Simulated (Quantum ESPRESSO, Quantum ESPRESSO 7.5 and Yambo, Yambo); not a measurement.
## A GW chain in Yambo: WSeS (2H monolayer (Janus))

How does a plane-wave GW calculation on WSeS (2H monolayer (Janus)) run from the first input to the gap?

Calculated with Quantum ESPRESSO 7.5 and Yambo 5.3.0; PBE and many-body steps on it, plane waves.

**What was measured.**

- Gap 1.84 eV: optical gap, neutral exciton emission from PL; photoluminescence; 300 K; monolayer (non-encapsulated monolayer on SiO2/Si) (“The Defects Genome of 2D Janus Transition Metal Dichalcogenides”, 2024, arxiv:2403.06165).

## (1) Set-up

The cell holds 3 atoms: 1 W, 1 S and 1 Se. Cell: a = 3.253 Å, b = 3.253 Å, c = 16.000 Å, α = 90.0°, β = 90.0°, γ = 120.0°. Vacuum lies along c.

The structure was relaxed with PBE. The runs that relaxed it are not among those shown. Spin-orbit coupling is left out unless a step names it.

## (2) Ground state

This step: Quantum ESPRESSO 7.5; DFT, PBE, plane waves, norm-conserving pseudopotentials.

The ground-state density comes first.

Contents of pw.in:

```
&control
  calculation = 'scf'
  prefix = 'x'
  outdir = 'o'
  pseudo_dir = 'pseudo'
/
&system
  ibrav = 0
  nat = 3
  ntyp = 3
  ecutwfc = 104.0
  nbnd = 27
  force_symmorphic = .true.
/
&electrons
  conv_thr = 1e-10
  electron_maxstep = 80
  mixing_beta = 0.5
/
ATOMIC_SPECIES
  W 183.84 W.upf
  S 32.06 S.upf
  Se 78.971 Se.upf
CELL_PARAMETERS angstrom
  3.2527569928 -0.0000000002 0.0000000000
  -1.6263784962 2.8169701882 0.0000000000
  0.0000000000 0.0000000000 16.0000000000
ATOMIC_POSITIONS crystal
  W 0.3333333333 0.6666666667 0.5036943761
  S 0.6666666667 0.3333333333 0.5997470184
  Se 0.6666666667 0.3333333333 0.3965586055
K_POINTS automatic
  12 12 1 0 0 0
```

On the command line:

```bash
> OMP_NUM_THREADS=1 mpirun -n 4 pw.x -nk 4 -in pw.in > pw.out
```

What it wrote:

```text
Program PWSCF v.7.5 starts

     This program is part of the open-source Quantum ESPRESSO suite
     for quantum simulation of materials; please cite
         "P. Giannozzi et al., J. Phys.:Condens. Matter 21 395502 (2009);
         "P. Giannozzi et al., J. Phys.:Condens. Matter 29 465901 (2017);
         "P. Giannozzi et al., J. Chem. Phys. 152 154105 (2020);
     in publications or presentations arising from this work. More details at
     Message from routine setup:
     using ibrav=0 with symmetry is DISCOURAGED, use correct ibrav instead

     G-vector sticks info

     bravais-lattice index     =            0
     lattice parameter (alat)  =       6.1468  a.u.
     unit-cell volume          =     989.3511 (a.u.)^3
     number of atoms/cell      =            3
     number of atomic types    =            3
     number of electrons       =        44.00
     number of Kohn-Sham states=           27
     kinetic-energy cutoff     =     104.0000  Ry
     charge density cutoff     =     416.0000  Ry
     scf convergence threshold =      1.0E-10
     mixing beta               =       0.5000
     number of iterations used =            8  plain     mixing
     Exchange-correlation= PBE
                           (   1   4   3   4   0   0   0)

     celldm(1)=   6.146820  celldm(2)=   0.000000  celldm(3)=   0.000000
     celldm(4)=   0.000000  celldm(5)=   0.000000  celldm(6)=   0.000000

     crystal axes: (cart. coord. in units of alat)
               a(1) = (   1.000000  -0.000000   0.000000 )
               a(2) = (  -0.500000   0.866025   0.000000 )
               a(3) = (   0.000000   0.000000   4.918904 )

     reciprocal axes: (cart. coord. in units 2 pi/alat)
               b(1) = (  1.000000  0.577350 -0.000000 )
               b(2) = (  0.000000  1.154701 -0.000000 )
               b(3) = ( -0.000000 -0.000000  0.203297 )
     Pseudo is Norm-conserving + core correction, Zval = 14.0
     Generated using ONCVPSP code by D. R. Hamann
     Using radial grid of 1396 points,  8 beta functions with:
     Pseudo is Norm-conserving + core correction, Zval =  6.0
     Generated using ONCVPSP code by D. R. Hamann
     Using radial grid of 1146 points,  6 beta functions with:
     Pseudo is Norm-conserving + core correction, Zval = 24.0
     Generated using ONCVPSP code by D. R. Hamann
     Using radial grid of 1214 points,  6 beta functions with:
     W                14.00   183.84000     W ( 1.00)
     S                 6.00    32.06000     S ( 1.00)
     Se               24.00    78.97100     Se( 1.00)

      6 Sym. Ops. (no inversion) found

   Cartesian axes

     site n.     atom                  positions (alat units)
         1        W      tau(   1) = (  -0.0000000   0.5773503   2.4776244  )
         2        S      tau(   2) = (   0.5000000   0.2886751   2.9500981  )
         3        Se     tau(   3) = (   0.5000000   0.2886751   1.9506338  )

     number of k points=    19
                       cart. coord. in units 2pi/alat
        k(    1) = (   0.0000000   0.0000000   0.0000000), wk =   0.0138889
        k(    2) = (   0.0000000   0.0962250   0.0000000), wk =   0.0833333
        k(    3) = (   0.0000000   0.1924501   0.0000000), wk =   0.0833333
        k(    4) = (   0.0000000   0.2886751   0.0000000), wk =   0.0833333
        k(    5) = (   0.0000000   0.3849002   0.0000000), wk =   0.0833333
        k(    6) = (   0.0000000   0.4811252   0.0000000), wk =   0.0833333
        k(    7) = (  -0.0000000  -0.5773503   0.0000000), wk =   0.0416667
        k(    8) = (   0.0833333   0.1443376   0.0000000), wk =   0.0833333
        k(    9) = (   0.0833333   0.2405626   0.0000000), wk =   0.1666667
        k(   10) = (   0.0833333   0.3367877   0.0000000), wk =   0.1666667
     [... 7 further rows ...]
        k(   18) = (   0.2500000   0.5292377   0.0000000), wk =   0.1666667
        k(   19) = (   0.3333333   0.5773503   0.0000000), wk =   0.0277778

     Dense  grid:   141497 G-vectors     FFT dimensions: (  40,  40, 200)

     Initial potential from superposition of free atoms

     starting charge      43.9994, renormalised to      44.0000
     Starting wfcs are   27 randomized atomic wfcs

     per-process dynamical memory:   124.6 Mb

     Self-consistent Calculation

     iteration #  1     ecut=   104.00 Ry     beta= 0.50

     Threshold (ethr) on eigenvalues was too large:
     Diagonalizing with lowered threshold

     total energy              =    -850.42926303 Ry
     estimated scf accuracy    <       0.09927347 Ry

     iteration #  2     ecut=   104.00 Ry     beta= 0.50

     total energy              =    -850.41554681 Ry
     estimated scf accuracy    <       0.18918793 Ry

     iteration #  3     ecut=   104.00 Ry     beta= 0.50

     total energy              =    -850.44920691 Ry
     estimated scf accuracy    <       0.05637141 Ry

     iteration #  4     ecut=   104.00 Ry     beta= 0.50

     total energy              =    -850.45465321 Ry
     estimated scf accuracy    <       0.00200279 Ry

     iteration #  5     ecut=   104.00 Ry     beta= 0.50

     total energy              =    -850.45500711 Ry
     estimated scf accuracy    <       0.00251503 Ry

     iteration #  6     ecut=   104.00 Ry     beta= 0.50

     total energy              =    -850.45527812 Ry
     estimated scf accuracy    <       0.00006030 Ry

     iteration #  7     ecut=   104.00 Ry     beta= 0.50

     total energy              =    -850.45529247 Ry
     estimated scf accuracy    <       0.00000699 Ry

     iteration #  8     ecut=   104.00 Ry     beta= 0.50

     total energy              =    -850.45529342 Ry
     estimated scf accuracy    <       0.00000043 Ry

     iteration #  9     ecut=   104.00 Ry     beta= 0.50

     total energy              =    -850.45529356 Ry
     estimated scf accuracy    <       0.00000006 Ry

     iteration # 10     ecut=   104.00 Ry     beta= 0.50

     total energy              =    -850.45529356 Ry
     estimated scf accuracy    <          2.5E-09 Ry

     iteration # 11     ecut=   104.00 Ry     beta= 0.50

     End of self-consistent calculation

          k = 0.0000 0.0000 0.0000 ( 17583 PWs)   bands (ev):

  -206.3350-145.8336-145.8336-145.7891 -72.5245 -46.0288 -46.0288 -45.9900
   -45.9900 -45.9763 -36.7493 -36.6164 -36.6164 -13.1995 -11.7206  -4.6531
    -1.1558  -1.1558  -0.6773   0.2607   0.2607   1.4630   4.4249   4.4249
     4.6612   4.6612   5.8026

          k = 0.0000 0.0962 0.0000 ( 17633 PWs)   bands (ev):

  -206.3350-145.8336-145.8336-145.7891 -72.5237 -46.0288 -46.0284 -45.9902
   -45.9901 -45.9761 -36.7459 -36.6343 -36.6206 -13.0929 -11.6727  -4.5210
    -1.4821  -1.0776  -0.8417   0.1132   0.2507   1.4175   4.2368   4.3196
     4.4814   4.6774   6.0370

          k = 0.0000 0.1925 0.0000 ( 17645 PWs)   bands (ev):

  -206.3350-145.8336-145.8336-145.7891 -72.5215 -46.0288 -46.0275 -45.9905
   -45.9902 -45.9757 -36.7368 -36.6827 -36.6319 -12.7877 -11.5368  -4.1589
    -2.1648  -1.3687  -0.9379  -0.1450   0.1124   1.1833   3.7122   4.2414
     4.2729   5.0884   6.4704

          k = 0.0000 0.2887 0.0000 ( 17667 PWs)   bands (ev):

     [... further k-points ...]

     highest occupied, lowest unoccupied level (ev):     1.5290    3.2243

!    total energy              =    -850.45529357 Ry
     estimated scf accuracy    <          5.9E-11 Ry

     The total energy is the sum of the following terms:
     one-electron contribution =   -2606.37308361 Ry
     hartree contribution      =    1271.25344101 Ry
     xc contribution           =     -97.21373511 Ry
     ewald contribution        =     581.87808414 Ry

     convergence has been achieved in  11 iterations

     XML data file, charge density, pseudopotentials, collected wavefunctions

=------------------------------------------------------------------------------=
   JOB DONE.
=------------------------------------------------------------------------------=
```

Wall time 37 s (4 MPI ranks of Arm Neoverse V2, shared host); peak memory 0.8 GiB; 2.5 min of CPU time.

Numbers from this step:

```yaml
total_energy: -11571.0337 eV
gap: 1.695 eV
k_of_the_valence_top: 0.3333, 0.3333, 0
k_of_the_conduction_bottom: 0.3333, 0.3333, 0
least_direct_gap: 1.695 eV
```

The gap is direct, at (0.333, 0.333, 0.000).

## (3) Bands along the symmetry lines

Levels along a band path, at the cheap level, show where the edges lie and whether the meshes to come will hold them.

Contents of pw.in:

```
&control
  calculation = 'bands'
  prefix = 'x'
  outdir = 'o'
  pseudo_dir = 'pseudo'
/
&system
  ibrav = 0
  nat = 3
  ntyp = 3
  ecutwfc = 104.0
  nbnd = 28
  force_symmorphic = .true.
/
&electrons
  conv_thr = 1e-9
  electron_maxstep = 80
  diago_full_acc = .true.
  diago_thr_init = 5e-6
/
ATOMIC_SPECIES
  W 183.84 W.upf
  S 32.06 S.upf
  Se 78.971 Se.upf
CELL_PARAMETERS angstrom
  3.2527569928 -0.0000000002 0.0000000000
  -1.6263784962 2.8169701882 0.0000000000
  0.0000000000 0.0000000000 16.0000000000
ATOMIC_POSITIONS crystal
  W 0.3333333333 0.6666666667 0.5036943761
  S 0.6666666667 0.3333333333 0.5997470184
  Se 0.6666666667 0.3333333333 0.3965586055
K_POINTS crystal
  25
  0.00000000 0.00000000 0.00000000 1
  0.06250000 0.00000000 0.00000000 1
  0.12500000 0.00000000 0.00000000 1
  0.18750000 0.00000000 0.00000000 1
  0.25000000 0.00000000 0.00000000 1
  0.31250000 0.00000000 0.00000000 1
  0.37500000 0.00000000 0.00000000 1
  0.43750000 0.00000000 0.00000000 1
  0.50000000 0.00000000 0.00000000 1
  0.47916667 0.04166667 0.00000000 1
  0.45833333 0.08333333 0.00000000 1
  0.43750000 0.12500000 0.00000000 1
  0.41666666 0.16666666 0.00000000 1
  0.39583333 0.20833333 0.00000000 1
  0.37500000 0.25000000 0.00000000 1
  0.35416666 0.29166666 0.00000000 1
  0.33333333 0.33333333 0.00000000 1
  0.29166666 0.29166666 0.00000000 1
  0.25000000 0.25000000 0.00000000 1
  0.20833333 0.20833333 0.00000000 1
  0.16666666 0.16666666 0.00000000 1
  0.12500000 0.12500000 0.00000000 1
  0.08333333 0.08333333 0.00000000 1
  0.04166667 0.04166667 0.00000000 1
  0.00000000 0.00000000 0.00000000 1
```

What it wrote:

```text
[banner, memory and clock lines left out]
Program PWSCF v.7.5 starts

     Atomic positions and unit cell read from directory:
     o/x.save/

     Message from routine setup:
     using ibrav=0 with symmetry is DISCOURAGED, use correct ibrav instead

     G-vector sticks info

     bravais-lattice index     =            0
     lattice parameter (alat)  =       6.1468  a.u.
     unit-cell volume          =     989.3511 (a.u.)^3
     number of atoms/cell      =            3
     number of atomic types    =            3
     number of electrons       =        44.00
     number of Kohn-Sham states=           28
     kinetic-energy cutoff     =     104.0000  Ry
     charge density cutoff     =     416.0000  Ry
     Exchange-correlation= PBE
                           (   1   4   3   4   0   0   0)

     celldm(1)=   6.146820  celldm(2)=   0.000000  celldm(3)=   0.000000
     celldm(4)=   0.000000  celldm(5)=   0.000000  celldm(6)=   0.000000

     crystal axes: (cart. coord. in units of alat)
               a(1) = (   1.000000  -0.000000   0.000000 )
               a(2) = (  -0.500000   0.866025   0.000000 )
               a(3) = (   0.000000   0.000000   4.918904 )

     reciprocal axes: (cart. coord. in units 2 pi/alat)
               b(1) = (  1.000000  0.577350 -0.000000 )
               b(2) = (  0.000000  1.154701 -0.000000 )
               b(3) = ( -0.000000 -0.000000  0.203297 )
     Pseudo is Norm-conserving + core correction, Zval = 14.0
     Generated using ONCVPSP code by D. R. Hamann
     Using radial grid of 1396 points,  8 beta functions with:
     Pseudo is Norm-conserving + core correction, Zval =  6.0
     Generated using ONCVPSP code by D. R. Hamann
     Using radial grid of 1146 points,  6 beta functions with:
     Pseudo is Norm-conserving + core correction, Zval = 24.0
     Generated using ONCVPSP code by D. R. Hamann
     Using radial grid of 1214 points,  6 beta functions with:
     W                14.00   183.84000     W ( 1.00)
     S                 6.00    32.06000     S ( 1.00)
     Se               24.00    78.97100     Se( 1.00)

      6 Sym. Ops. (no inversion) found

   Cartesian axes

     site n.     atom                  positions (alat units)
         1        W      tau(   1) = (  -0.0000000   0.5773503   2.4776244  )
         2        S      tau(   2) = (   0.5000000   0.2886751   2.9500981  )
         3        Se     tau(   3) = (   0.5000000   0.2886751   1.9506338  )

     number of k points=    25
                       cart. coord. in units 2pi/alat
        k(    1) = (   0.0000000   0.0000000   0.0000000), wk =   0.0800000
        k(    2) = (   0.0625000   0.0360844   0.0000000), wk =   0.0800000
        k(    3) = (   0.1250000   0.0721688   0.0000000), wk =   0.0800000
[...]
[... 13 further rows ...]
        k(   24) = (   0.0416667   0.0721688   0.0000000), wk =   0.0800000
        k(   25) = (   0.0000000   0.0000000   0.0000000), wk =   0.0800000

     Dense  grid:   141497 G-vectors     FFT dimensions: (  40,  40, 200)

     The potential is recalculated from file :
     o/x.save/charge-density

     Starting wfcs are   27 randomized atomic wfcs +    1 random wfcs

     Band Structure Calculation

     End of band structure calculation

          k = 0.0000 0.0000 0.0000 ( 17583 PWs)   bands (ev):

  -206.3350-145.8336-145.8336-145.7891 -72.5245 -46.0288 -46.0288 -45.9901
   -45.9901 -45.9763 -36.7494 -36.6165 -36.6165 -13.1996 -11.7206  -4.6531
    -1.1558  -1.1558  -0.6773   0.2607   0.2607   1.4630   4.4249   4.4249
     4.6612   4.6612   5.8023   6.6160

          k = 0.0625 0.0361 0.0000 ( 17641 PWs)   bands (ev):

  -206.3350-145.8337-145.8337-145.7891 -72.5241 -46.0288 -46.0286 -45.9901
   -45.9901 -45.9762 -36.7475 -36.6266 -36.6189 -13.1393 -11.6936  -4.5782
[...]
4.4901   4.6381   5.9509   6.7174

          k = 0.1250 0.0722 0.0000 ( 17649 PWs)   bands (ev):

  -206.3350-145.8337-145.8337-145.7891 -72.5228 -46.0288 -46.0281 -45.9904
[...]
4.3770   4.8595   6.2344   6.9500

[...]
k = 0.0417 0.0722 0.0000 ( 17640 PWs)   bands (ev):

  -206.3350-145.8337-145.8337-145.7891 -72.5239 -46.0288 -46.0286 -45.9902
[...]
4.4990   4.6489   5.9901   6.7441

          k = 0.0000 0.0000 0.0000 ( 17583 PWs)   bands (ev):

  -206.3350-145.8336-145.8336-145.7891 -72.5245 -46.0288 -46.0288 -45.9901
   -45.9901 -45.9763 -36.7494 -36.6165 -36.6165 -13.1996 -11.7206  -4.6531
    -1.1558  -1.1558  -0.6773   0.2607   0.2607   1.4630   4.4249   4.4249
     4.6612   4.6612   5.8023   6.6160

     XML data file, pseudopotentials, collected wavefunctions
```

Wall time 14 s (4 MPI ranks); peak memory 0.56 GiB; 56 s of CPU time.

Numbers from this step:

```
gap                        : 1.695 eV
k of the valence top       : 0.3333, 0.3333, 0
k of the conduction bottom : 0.3333, 0.3333, 0
least direct gap           : 1.695 eV
```

The gap is 1.695 eV, as in the run before at this level.

The electronic bands at the labelled points (eV, zero at the top of the highest filled band):

| point | band 19 | band 20 | band 21 | band 22 | band 23 | band 24 | band 25 | band 26 |
| --- | --- | --- | --- | --- | --- | --- | --- | --- |
| Γ | -2.21 | -1.27 | -1.27 | -0.07 | 2.90 | 2.90 | 3.13 | 3.13 |
| halfway | -2.59 | -1.71 | -1.61 | -0.79 | 2.06 | 2.48 | 3.05 | 4.00 |
| M | -3.19 | -2.12 | -1.03 | -0.90 | 2.61 | 2.95 | 3.82 | 4.53 |
| halfway | -3.34 | -2.70 | -2.12 | -0.36 | 2.31 | 3.23 | 3.63 | 4.44 |
| K | -3.78 | -3.24 | -2.32 | 0.00 | 1.70 | 3.10 | 3.74 | 5.17 |
| halfway | -3.27 | -2.07 | -1.42 | -0.70 | 1.82 | 2.57 | 2.89 | 4.35 |
| Γ | -2.21 | -1.27 | -1.27 | -0.07 | 2.90 | 2.90 | 3.13 | 3.13 |

(Part 1 of 3 ends here.)

[Paths, hosts, dates, memory and timing lines, banners, echoed tables and standing remarks are left out of the program output.]

[Logs are printed without paths, hosts, clocks, repeated set-up lines and the standing remarks that a program may print on its own settings, such as how far it seeks lower states.]

[Runs of the session that timed out or met a known fault of the program may be left out.]

[Hosts, paths, dates, database ids (printed as entryN), source tags and the programs' standing remarks are cut or masked in the printed files.]
